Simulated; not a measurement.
## Dielectric function and optical constants of SnTe

Aim: the dielectric function of SnTe, and the optical constants that follow from it. The cell comes from an older database entry, whose edges can differ from later determinations, mostly by under a per cent.

Program: an electronic-structure code. Level of theory: DFT, PBE, plane-wave PAW, default files, scalar-relativistic, independent-particle optical response without local fields. Results are calculated unless marked as measured.

The database entry behind the starting cell differs from later determinations by our own check (about 0.3 % short), so it need not match the best structure at ambient conditions.

## 1. The starting structure

Symmetry: Fm-3m, No. 225, cubic system. Conventional cell: a = 6.302 Å, b = 6.302 Å, c = 6.302 Å, α = 90.00°, β = 90.00°, γ = 90.00°. Te has 6 Sn at 3.15 Å nearest. Sn has 6 Te at 3.15 Å nearest. Farther neighbours and most contacts between anions are not listed.

Structure file:

```cif
data_structure
_symmetry_space_group_name_H-M 'Fm-3m'
_symmetry_Int_Tables_number 225
_cell_length_a 6.3017
_cell_length_b 6.3017
_cell_length_c 6.3017
_cell_angle_alpha 90.000
_cell_angle_beta 90.000
_cell_angle_gamma 90.000
_cell_volume 250.25
loop_
_atom_site_label
_atom_site_type_symbol
_atom_site_symmetry_multiplicity
_atom_site_Wyckoff_symbol
_atom_site_fract_x
_atom_site_fract_y
_atom_site_fract_z
_atom_site_occupancy
Te1 Te 4 b 0.50000 0.00000 0.00000 1
Sn1 Sn 4 a 0.00000 0.00000 0.00000 1
```

## 2. Ground state and bands

The self-consistent density comes first; it also tells whether there is a gap, which decides the occupations and the need for a Drude term.

This step: DFT, PBE, plane-wave PAW, default files, scalar-relativistic, ground state.

Input file input.yaml:

```yaml
crystal:
  lattice:
    - [0.0, 3.15085, 3.15085]
    - [3.15085, 0.0, 3.15085]
    - [3.15085, 3.15085, 0.0]
  atoms:
    - { symbol: Te, position: [0.5, 0.5, 0.5] }
    - { symbol: Sn, position: [0.0, 0.0, 0.0] }
kpoints:
  mp_grid: { grid: [6, 6, 6] }
  band_path:
    path:
      - [[0.0, 0.0, 0.0], [0.5, 0.0, 0.5], [0.5, 0.25, 0.75], [0.375, 0.375, 0.75], [0.0, 0.0, 0.0], [0.5, 0.5, 0.5], [0.625, 0.25, 0.625], [0.5, 0.25, 0.75], [0.5, 0.5, 0.5], [0.375, 0.375, 0.75]]
      - [[0.625, 0.25, 0.625], [0.5, 0.0, 0.5]]
    npoints: 6
scf:
  occupations: { method: fermi_dirac, width: 0.05 }
  n_extra_bands: 6
hamiltonian:
  xc: pbe
  pseudopotentials: { kind: paw }
output:
  forces: true
  stress: true
  populations: true
  write_bands: true
  write_density: true
  write_potential: true
  elf: true
  volumetric_format: npy
```

Command:

```
dft run input.yaml --threads 4 --pin off --max-ram 8192MiB --backend cpu --events-out ev --progress --plain --runs-dir out
```

Numbers of over 12 decimals in the logs are rounded to 6 here.

The program printed:

```text
scf.n_extra_bands = 6 over 15 filled bands (N_el = 30.0): the run solves 21 bands
Engine: dft, aarch64-unknown-linux-gnu
Pseudopotentials: kind: paw
Pseudopotential: Te, paw, valence charge 16, recommended cutoff 420 eV (normal), Te.paw
Pseudopotential: Sn, paw, valence charge 14, recommended cutoff 420 eV (normal), Sn.paw
Functional definition: PBE
  parameter kappa = 0.804
  parameter beta = 0.066725
  exchange = pbe_x(kappa = kappa, mu = beta*pi^2/3)
  correlation = pbe_c(beta = beta)
Crystal: 2 atoms, lattice volume = 62.562 Å³
Basis set: ecut = 420 eV, 1243 PW (Γ), exchange–correlation on 60×60×60 points (8 copies of the dense FFT grid, shifted against one another)
Bands: 21, of which v1, the nominal top of the filled ones, is band 15 counted from 1 (14 counted from 0)
Symmetry: 48 space group operations
Space group: Fm-3m (ITA 225), of the structure as read, at distance tolerance 4.0e-5 Å
k-points: 16 of 216
Non-local potential: Te, projectors of the file, l = 0: 2, l = 1: 2, l = 2: 2, l = 3: 2
Non-local potential: Sn, projectors of the file, l = 0: 2, l = 1: 2, l = 2: 2, l = 3: 2
PAW form: soft (Blöchl's): semilocal exchange-correlation on the pseudo side does not see the compensation charge
PAW one-centre angular grid: Te, 590 points (default); XC on 64 Gauss nodes
PAW one-centre angular grid: Sn, 590 points (default); XC on 64 Gauss nodes
Initial density: superposition of atomic densities (neutral atoms: chi_scale 0, normalization atom), corrected by the library's trained network
Initial wavefunctions: pseudopotential atomic-orbital guess
Functional: x = pbe(κ = 0.804, μ = 0.219515), c = pbe(β = 0.066725)
SCF iter   1: F=—  HF=-13004.726576 eV  |F-HF|=—  |Δ(HF+E_count)|=         —  Δρ=6.70e-4  dr2=3.34e-4  ethr=1.77e-3  ⟨swp⟩=6.6  Hψ=1781  notcnv=0  defer=1
preconditioner: auto → Kerker (q_TF=auto, 2.414 Å⁻¹)  [metal: Δε(μ)=0.094 eV  Ē_g=10.244 eV  σ=0.050 eV  W_gap=0.44  n_scr=14 (ndim 8)  ℏωp=14.8 eV  f_vac=0.009  D(μ)=0.30/eV (n_scr^D=0)]
SCF iter   2: F=—  HF=-13004.725078 eV  |F-HF|=—  |Δ(HF+E_count)|=   1.50e-3  Δρ=4.45e-4  dr2=1.50e-4  ethr=1.11e-6  ⟨swp⟩=2.9  Hψ=722  notcnv=0  defer=2
SCF iter   3: F=—  HF=-13004.725112 eV  |F-HF|=—  |Δ(HF+E_count)|=   3.43e-5  Δρ=2.45e-4  dr2=5.48e-5  ethr=5.02e-7  ⟨swp⟩=2.4  Hψ=478  notcnv=0  defer=2
SCF iter   4: F=—  HF=-13004.725138 eV  |F-HF|=—  |Δ(HF+E_count)|=   2.54e-5  Δρ=7.76e-5  dr2=5.16e-6  ethr=1.83e-7  ⟨swp⟩=2.4  Hψ=440  notcnv=0  defer=2
SCF iter   5: F=—  HF=-13004.725138 eV  |F-HF|=—  |Δ(HF+E_count)|=   7.91e-7  Δρ=2.78e-5  dr2=6.66e-7  ethr=1.72e-8  ⟨swp⟩=2.0  Hψ=550  notcnv=0  defer=2
SCF iter   6: F=-13004.725139 eV  HF=-13004.725139 eV  |F-HF|=2.49e-8  |Δ(HF+E_count)|=   3.92e-7  Δρ=1.29e-5  dr2=9.44e-8  ethr=3.33e-10  ⟨swp⟩=10.1  Hψ=2502  notcnv=0
SCF 1 converged in 6 iterations: F = -13004.725139 eV  dr2 = 9.44e-8
  greatest PAW one-centre occupation: 0.998 electrons in one spin orbital (limit 2), on the Te atom at site 0 (counted from 0), in its partial waves of l = 2
NSCF: frozen V_eff on 62 k-points
SCF converged after 6 iterations
Free energy (F): -13004.725139 eV
Harris-Foulkes:  -13004.725139 eV  (|F-HF|=2.49e-8)
Internal energy: -13004.722893 eV  (E = F + TS)
E sigma→0 (E₀):  -13004.724016 eV
Entropy (-TS):   -0.002246 eV (-1.123 meV/atom)
Fermi energy:    9.745472 eV
--- Per-component energies (eV) ---
  E_band       = -353.574377
  E_kinetic    = 366.175872
  E_local      = -2152.550468  (includes V_loc(G=0)·N_el)
  E_nonlocal   = -343.017488
  E_hartree    = 1353.565893
  E_xc         = -507.775500
  E_vxc        = -201.023996  (∫ρ·V_xc dr)
  E_paw        = -8795.630519  (= ΣΔE_a)
  E_vpaw       = -730.308721  (= ΣTr[D̂ρ^β])
  E_aug_tail   = -0.000158  (compensation charges beyond the density's cutoff)
  E_ewald      = -2925.490525
  E_smearing   = -0.002246  (= −TS)
  E_closure    = 0.000000  (closes the sum)
  Σ components = -13004.725139   (vs F -13004.725139, Δ=0.00e0)
--- Forces (eV/Å), atoms counted from 1 ---
  atom   1  Te     0.00000000    -0.00000000     0.00000000
  atom   2  Sn    -0.00000000     0.00000000    -0.00000000
  max |Σ_I F_I| component: 2.72e-29 eV/Å
--- Stress (GPa, compression-positive) ---
        2.291338      -0.000000      -0.000000
       -0.000000       2.291338      -0.000000
        0.000000       0.000000       2.291338
  P = ⅓ Tr σ = 2.2913 GPa (22.913 kbar)
--- Band table (eV; the first three rows and the last of 16) ---
  k-point 0: bands = [... 11 lower, 5.0040, 7.5415, 7.5415, 7.5415, 13.0367, 13.0367, 13.0367, 14.4597, ... 2 higher]
  k-point 1: bands = [... 11 lower, 3.8819, 7.5844, 7.5844, 8.2912, 11.9887, 11.9887, 12.0363, 14.4504, ... 2 higher]
  k-point 2: bands = [... 11 lower, 2.2031, 7.7393, 7.7393, 9.0869, 10.6395, 10.6395, 10.6971, 15.5649, ... 2 higher]
  k-point 15: bands = [... 11 lower, 2.4918, 4.4569, 5.3338, 7.7954, 11.7999, 13.1400, 15.0817, 15.2848, ... 2 higher]
--- Löwdin populations: 2 sites ---
  site symbol       q [e]
     0     Te     16.0613
     1     Sn     13.8750
  spilling = 0.002122 (of n_electrons = 30.000000)
```

The job ended after 0.89 s (4 threads of Arm Neoverse V2, shared host; peak memory 0.34 GiB).

Read-outs, printed or worked out from the files:

| Property | Result |
| --- | --- |
| free energy | -13004.7251 eV |
| Fermi energy | 9.745 eV |
| electrons | 30 |
| symmetry operations | 48 |
| pressure | 2.291 GPa |
| volume | 62.56 Å³ |
| gap on the path | 0.09643 eV |
| least direct gap on the path | 0.09643 eV |

The gap, 0.10 eV, is so small that the occupations stay smeared, and the carriers that the smearing makes get a Drude term. The cell is left with a pressure of 2.3 GPa, as it stands unrelaxed at this level.

Electronic bands along the path, in eV, zero at the Fermi level; v1 is the highest filled band, c1 the lowest empty one:

```
    point     v4     v3     v2     v1    c1    c2    c3    c4
        Γ  -4.74  -2.20  -2.20  -2.20  3.29  3.29  3.29  4.71
  halfway  -6.41  -3.12  -3.12  -2.10  1.98  2.95  3.82  3.82
        X  -6.53  -5.64  -3.80  -3.80  2.12  4.87  4.87  6.33
  halfway  -7.05  -5.44  -4.18  -2.63  2.88  2.97  5.13  5.87
        W  -7.43  -4.89  -4.89  -0.88  0.79  4.57  4.57  6.01
  halfway  -7.46  -5.15  -4.22  -1.69  1.64  3.79  5.00  5.28
        K  -7.48  -5.24  -3.31  -2.77  2.97  3.03  4.14  5.50
  halfway  -7.03  -3.48  -1.68  -0.34  0.51  0.68  3.58  5.14
        Γ  -4.74  -2.20  -2.20  -2.20  3.29  3.29  3.29  4.71
  halfway  -6.73  -2.10  -2.10  -1.01  1.51  1.51  1.58  5.08
        L  -8.40  -1.87  -1.87  -0.05  0.05  0.31  0.31  7.71
  halfway  -8.11  -3.76  -2.57  -1.71  1.40  1.55  3.29  5.91
        U  -7.48  -5.24  -3.31  -2.77  2.97  3.03  4.14  5.50
  halfway  -7.46  -5.15  -4.22  -1.69  1.64  3.79  5.00  5.28
        W  -7.43  -4.89  -4.89  -0.88  0.79  4.57  4.57  6.01
  halfway  -8.02  -3.83  -3.44  -1.00  0.45  2.87  3.53  5.98
        L  -8.40  -1.87  -1.87  -0.05  0.05  0.31  0.31  7.71
  halfway  -8.11  -3.76  -2.57  -1.71  1.40  1.55  3.29  5.91
        K  -7.48  -5.24  -3.31  -2.77  2.97  3.03  4.14  5.50
jump to U  -7.48  -5.24  -3.31  -2.77  2.97  3.03  4.14  5.50
  halfway  -6.88  -5.54  -3.68  -3.46  2.52  4.21  4.44  6.10
        X  -6.53  -5.64  -3.80  -3.80  2.12  4.87  4.87  6.33
```

The electronic bands as a text plot (rows in eV, shown from -8.0 to 4.7 only):

```
    4.4 |++   +++ +   + +      +++++++       ++ + +++       +  +
    3.9 |    +++   + + + + ++                  + +  +        ++
    3.4 |++++       +   +    ++++++         +   +    +     +  +
    2.9 |    +           +      ++ +          ++     +       ++
    2.3 | +   ++++++    + +         ++     + ++ +     +   + +  ++
    1.8 |    +      +  +  +           +     ++        +    ++
    1.3 |            +     ++  +      +   + +    +     + + +
    0.7 |  ++         +    ++++        ++ ++      +++  + ++
    0.2 |                               +++          +++++
   -0.3 |                    **         * *              *
   -0.9 |  **         *    **  *      **          ******
   -1.4 | *          *              **     *     *        *
   -1.9 |    *      *  *  ******** ******** **  *      *** **
   -2.5 |****           *       ***       *** *       ** ***
   -3.0 |    *     *     **    *           * ***      *   * ***
   -3.5 |     *** *     **   **             *  *     *     * ****
   -4.1 |        ***   *   **                   *   **
   -4.6 |*          ***   *       *          *   * **       *
   -5.1 | *     *   ******      ** *          *****          **
   -5.7 |  **    ***                **                         **
   -6.2 |    *                 *
   -6.7 |     ******                  *                        **
   -7.3 |           ******   **                ****          **
   -7.8 |                 ***          *     **    ***      *
         Γ       X    W  K        Γ      L     U  W     L   K|U X
```

Electrostatic potential energy in the ac plane of the conventional cell at fractional y = 0.000, with atoms of Te and Sn within 0.2 Å of it. With pseudopotentials it is smooth inside the atoms' cores, unlike the true potential.

Ten even steps from '_' (-8 eV) to '@' (56 eV), each cell a mean:
```
%%--__..::::__..%%@@++__..::::__..**
..____::::::..__..::____::::::..__..
____::::--::::..______::::--::::..__
::::::------::::::::::::------::::::
::::::--------::::::::::--------::::
....::------::::......::::----::::..
____..::::::::________..::::::::____
**::__..::::____--==..__..::::____++
@@**__..::::__..%%@@==__..::::__::@@
@@++__..::::__..**%%--__..::::__..%%
::____::::::..__....____::::::..__..
____::::--::::..______::::--::::..__
::::::------::::::::::::------::::::
::::::--------::::::::::--------::::
....::::----::::......::------::::..
____..::::::::________..::::::::____
==..__..::::____++**::__..::::____--
@@==__..::::__::@@@@**__..::::__..%%
```

ELF in the ac plane of the conventional cell at fractional y = 0.000, with atoms of Te and Sn within 0.2 Å of it. It is the smooth field of the valence electrons, not physical close to the nuclei.

Ten even steps from '0' (0.01) to '9' (0.60), each cell a mean:
```
015569851027985530
345558975468975553
555436998899843455
554213689997421355
875311356764212478
999632455554324899
789954555455447987
248975541135569962
127985530014579840
027985530015569851
468975553345558975
899843455555436998
997421355554213689
764212478875311356
554324899999632455
455447987789954555
135569962248975541
014579840127985530
```

(Continued in part 2 of 2.)

[Logs are printed without paths, hosts, clocks, repeated set-up lines and the standing remarks that a program may print on its own settings, such as how far it seeks lower states.]

[Hosts, paths, dates, database ids (printed as entryN), source tags and the programs' standing remarks are cut or masked in the printed files.]
